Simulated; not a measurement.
# Al2O3 (Corundum): a band-gap study from PBE to G0W0 at the band limit, part 2 of 2

Wanted: the gap of Al2O3 (Corundum) by functionals, hybrids and G0W0, carried to the basis limit, with what remains uncertain.

Density functionals, hybrids, G0W0, plane waves, PAW. Known limits of the many-body steps: not at the basis limit.

So far. Step 11 (G0W0, 4×4×4 mesh, 466 empty bands, screening to 180 eV): Against the run with 4×4×4 mesh, 216 empty bands, screening to 108 eV, the gap moves by +0.21 eV.

In doubt: masses and optical values from hybrid runs of this build are listed as unsure (step 12), which bears on the screening that GW takes from such a start.

**12. G0W0@HSE06, 4×4×4 mesh, 466 empty bands, screening to 180 eV**

The same correction from a different start measures what one shot leaves open.

This step: G0W0 on HSE06, plane waves, PAW.

input.yaml

```yaml
crystal:
  lattice:
    - [2.38025, 1.3742379782, 4.3318666667]
    - [-2.38025, 1.3742379782, 4.3318666667]
    - [0.0, -2.7484759565, 4.3318666667]
  atoms:
    - { symbol: Al, position: [0.35216, 0.35216, 0.35216] }
    - { symbol: Al, position: [0.14784, 0.14784, 0.14784] }
    - { symbol: Al, position: [0.64784, 0.64784, 0.64784] }
    - { symbol: Al, position: [0.85216, 0.85216, 0.85216] }
    - { symbol: O, position: [0.55668, 0.94332, 0.25] }
    - { symbol: O, position: [0.25, 0.55668, 0.94332] }
    - { symbol: O, position: [0.94332, 0.25, 0.55668] }
    - { symbol: O, position: [0.44332, 0.05668, 0.75] }
    - { symbol: O, position: [0.75, 0.44332, 0.05668] }
    - { symbol: O, position: [0.05668, 0.75, 0.44332] }
kpoints:
  mp_grid: { grid: [4, 4, 4] }
hamiltonian:
  xc: hse06
scf:
  occupations: { method: fixed }
gw:
  n_empty_bands: 466
  ecut_chi: 180.0
  qp_bands: [v3, c3]
  qp_kpoints: band_edges
  screening: { model: contour_deformation }
```

The run is started by

```console
$ dft run input.yaml --threads 3 --pin off --max-ram 92160MiB --backend cuda --events-out ev --progress --plain --runs-dir out --devices 1 --max-vram 13GiB  # rebuilt from the run's record
```

Run time: 58 s. Hardware: 1 × NVIDIA H100 80GB HBM3 (shared by 6 runs) with 3 threads of AMD EPYC 7R13 (Zen 3), shared host; peak memory 2 GiB.

Numbers from this step:

```
bands summed                                 : 490
RPA ε∞ on this mesh (eigenvalues)            : 2.694, 2.715, 2.715
plane waves in the screening matrix          : 465
G0W0 gap on the mesh                         : 9.774 eV
k of the valence top                         : 0, 0, 0
k of the conduction bottom                   : 0, 0, 0
starting gap on the mesh                     : 8.080 eV
least direct G0W0 gap on the computed points : 9.774 eV
```

Against the run with 4×4×4 mesh, 466 empty bands, screening to 180 eV on PBE, the gap moves by +0.80 eV, while the start moved by +1.86 eV.

**13. G0W0@PBE, 4×4×4 mesh, 466 empty bands, screening to 180 eV, plasmon pole**

A plasmon pole stands in for the full frequency dependence of the screening; this run shows what that costs in accuracy.

This step: G0W0 on PBE, plane waves, PAW.

input.yaml, as its differences from that of step 12:

```diff
@@ -19,3 +19,3 @@
 hamiltonian:
-  xc: hse06
+  xc: pbe
 scf:
@@ -27,2 +27,2 @@
   qp_kpoints: band_edges
-  screening: { model: contour_deformation }
+  screening: { model: godby_needs }
```

Elapsed: 42 s, on 1 × NVIDIA H100 80GB HBM3 (shared by 6 runs) with 3 threads; peak memory 3 GiB; 78 s of CPU time.

Numbers from this step:

| Item | Value |
| --- | --- |
| bands summed | 490 |
| plasmon-pole fit frequency | 27.90 eV |
| RPA ε∞ on this mesh (eigenvalues) | 3.058, 3.089, 3.089 |
| plane waves in the screening matrix | 465 |
| G0W0 gap on the mesh | 8.912 eV |
| k of the valence top | 0, 0, 0 |
| k of the conduction bottom | 0, 0, 0 |
| starting gap on the mesh | 6.217 eV |
| least direct G0W0 gap on the computed points | 8.912 eV |

Against the run with 4×4×4 mesh, 466 empty bands, screening to 180 eV, the gap moves by −0.06 eV.

**14. G0W0@PBE, 4×4×4 mesh, 691 empty bands, screening to 234 eV, hard PAW files**

Other atomic data (hard PAW) test the pseudisation: the cutoff goes from 420 to 930 eV and the valence electrons from 48 to 80, which opens shells that were frozen. Bands and screening cutoff change too, so the step is no clean test of the files.

input.yaml, as its differences from that of step 13:

```diff
@@ -20,2 +20,3 @@
   xc: pbe
+  pseudopotentials: { kind: paw, source: dft }
 scf:
@@ -23,6 +24,6 @@
 gw:
-  n_empty_bands: 466
-  ecut_chi: 180.0
+  n_empty_bands: 691
+  ecut_chi: 234.0
   qp_bands: [v3, c3]
   qp_kpoints: band_edges
-  screening: { model: godby_needs }
+  screening: { model: contour_deformation }
```

Elapsed: 66 s, on 1 × NVIDIA H100 80GB HBM3 (shared by 6 runs) with 3 threads; peak memory 3.1 GiB; 90 s of CPU time.

Numbers from this step:

| Item | Value |
| --- | --- |
| bands summed | 731 |
| RPA ε∞ on this mesh (eigenvalues) | 3.085, 3.118, 3.118 |
| plane waves in the screening matrix | 683 |
| G0W0 gap on the mesh | 8.999 eV |
| k of the valence top | 0, 0, 0 |
| k of the conduction bottom | 0, 0, 0 |
| starting gap on the mesh | 6.225 eV |
| least direct G0W0 gap on the computed points | 8.999 eV |

Against the run with 4×4×4 mesh, 466 empty bands, screening to 180 eV, the gap moves by +0.03 eV.

**15. G0W0@r2SCAN, 4×4×4 mesh, 466 empty bands, screening to 180 eV**

This step: G0W0 on r2SCAN, plane waves, PAW.

input.yaml, as its differences from that of step 14:

```diff
@@ -19,4 +19,3 @@
 hamiltonian:
-  xc: pbe
-  pseudopotentials: { kind: paw, source: dft }
+  xc: r2scan
 scf:
@@ -24,4 +23,4 @@
 gw:
-  n_empty_bands: 691
-  ecut_chi: 234.0
+  n_empty_bands: 466
+  ecut_chi: 180.0
   qp_bands: [v3, c3]
```

Run time: 20 s. Hardware: 1 × NVIDIA H100 80GB HBM3 (shared by 6 runs) with 3 threads; peak memory 1.9 GiB.

Numbers from this step:

* bands summed: 490
* RPA ε∞ on this mesh (eigenvalues): 2.814, 2.842, 2.842
* plane waves in the screening matrix: 465
* G0W0 gap on the mesh: 9.422 eV
* k of the valence top: 0, 0, 0
* k of the conduction bottom: 0, 0, 0
* starting gap on the mesh: 7.114 eV
* least direct G0W0 gap on the computed points: 9.422 eV

Against the run with 4×4×4 mesh, 466 empty bands, screening to 180 eV on HSE06, the gap moves by −0.35 eV, while the start moved by −0.97 eV.

**16. The ladder**

Times are wall times on 1 × NVIDIA H100 80GB HBM3 (shared by 6 runs) with 3 threads of AMD EPYC 7R13 (Zen 3), shared host, good to a factor of about two. G0W0 rows are gaps on the mesh, lowered by the amount that the mesh misses the start's edges, a rough step that assumes the same correction there.

| level | gap (eV) | least direct gap (eV) | time |
| --- | --- | --- | --- |
| PBE | 6.22 | 6.22 | 5.6 s |
| LDA | 6.16 | 6.16 | 4.5 s |
| r2SCAN | 7.11 | 7.11 | 5.3 s |
| HSE06 | 8.08 | 8.08 | 17 s |
| PBE0 | 8.83 | 8.83 | 19 s |
| DDH-PBE0 | 9.46 | 9.46 | 33 s |
| G0W0@PBE (76 empty bands) | 8.59 | - | 9.7 s |
| G0W0@PBE (216 empty bands) | 8.76 | - | 14 s |
| G0W0@PBE (466 empty bands) | 8.97 | - | 29 s |
| G0W0@HSE06 (466 empty bands) | 9.77 | - | 58 s |
| G0W0@PBE (466 empty bands, plasmon pole) | 8.91 | - | 42 s |
| G0W0@PBE (691 empty bands, hard PAW) | 9.00 | - | 66 s |
| G0W0@r2SCAN (466 empty bands) | 9.42 | - | 20 s |

**17. Adding up the best estimate**

| term | eV | running total (eV) |
| --- | --- | --- |
| G0W0 on the mesh, top rung | 8.971 | 8.971 |
| to the limit, by a line in one over the bands through the two top rungs | +0.199 | 9.171 |

Changes that are not added in, each against a run with equal bands and cutoff:

| change | eV |
| --- | --- |
| start HSE06 | +0.80 |
| plasmon pole in place of full frequency | −0.06 |
| start r2SCAN | +0.45 |

**18. Results**

```json
{
 "PBE gap": "6.22 eV, direct",
 "HSE06": "8.08 eV",
 "PBE0": "8.83 eV",
 "DDH-PBE0": "9.46 eV",
 "G0W0, top rung on the mesh": "8.97 eV",
 "best estimate, G0W0@PBE": "9.17 eV",
 "GW settings of the top rung": "4×4×4 mesh, 466 empty bands, screening to 180 eV",
 "known limits": "one-shot GW, static lattice; one k mesh, untested"
}
```

**Reading.** The best estimate for G0W0@PBE is 9.17 eV, direct on the mesh, against 6.22 eV at the start. The pair of rungs below gives a limit −0.28 eV away. On hard PAW files with 731 bands the gap on the mesh is 9.00 eV, against a limit of 9.17 eV on default PAW files; that run is itself short of its own limit, so the pair doesn't isolate the files. Of the changes left open the largest, +0.80 eV, comes from starting at HSE06. Among the functionals DDH-PBE0 comes nearest: +0.29 eV from the estimate. PBE0 is about as near. The RPA ε∞ on the GW mesh averages 3.1 against 3.2 from perturbation theory, which takes a denser mesh of its own and holds the xc response as well. All runs took 5.7 min, 70 % of it in G0W0. Against experiment, by the best estimate: the gap of 9.17 eV lies +0.47 eV from the measured 8.7 eV (optical, quoted 2018). An exciton line or allowed optical edge lies below the quasiparticle gap by the binding energy; a forbidden edge can push the onset above it. The calculation has static nuclei and no excitons; a measured gap holds zero-point and thermal motion, which mostly lowers it. The computed ε∞ of 3.22 and 3.25 stands beside the measured 3 (2019), 3.068 (2021) and 3.042 (2021). Since the estimate itself misses experiment by 0.47 eV, nearness to it is no verdict on a functional.

[Paths, hosts, dates, memory and timing lines, banners, echoed tables and standing remarks are left out of the program output.]

[Logs are printed without paths, hosts, clocks, repeated set-up lines and the standing remarks that a program may print on its own settings, such as how far it seeks lower states.]

[Runs of the session that timed out or met a known fault of the program may be left out.]

[Cells called generated may have been cut or substituted from an entry of the Crystallography Open Database or the Materials Project.]

[Hosts, paths, dates, database ids (printed as entryN), source tags and the programs' standing remarks are cut or masked in the printed files.]
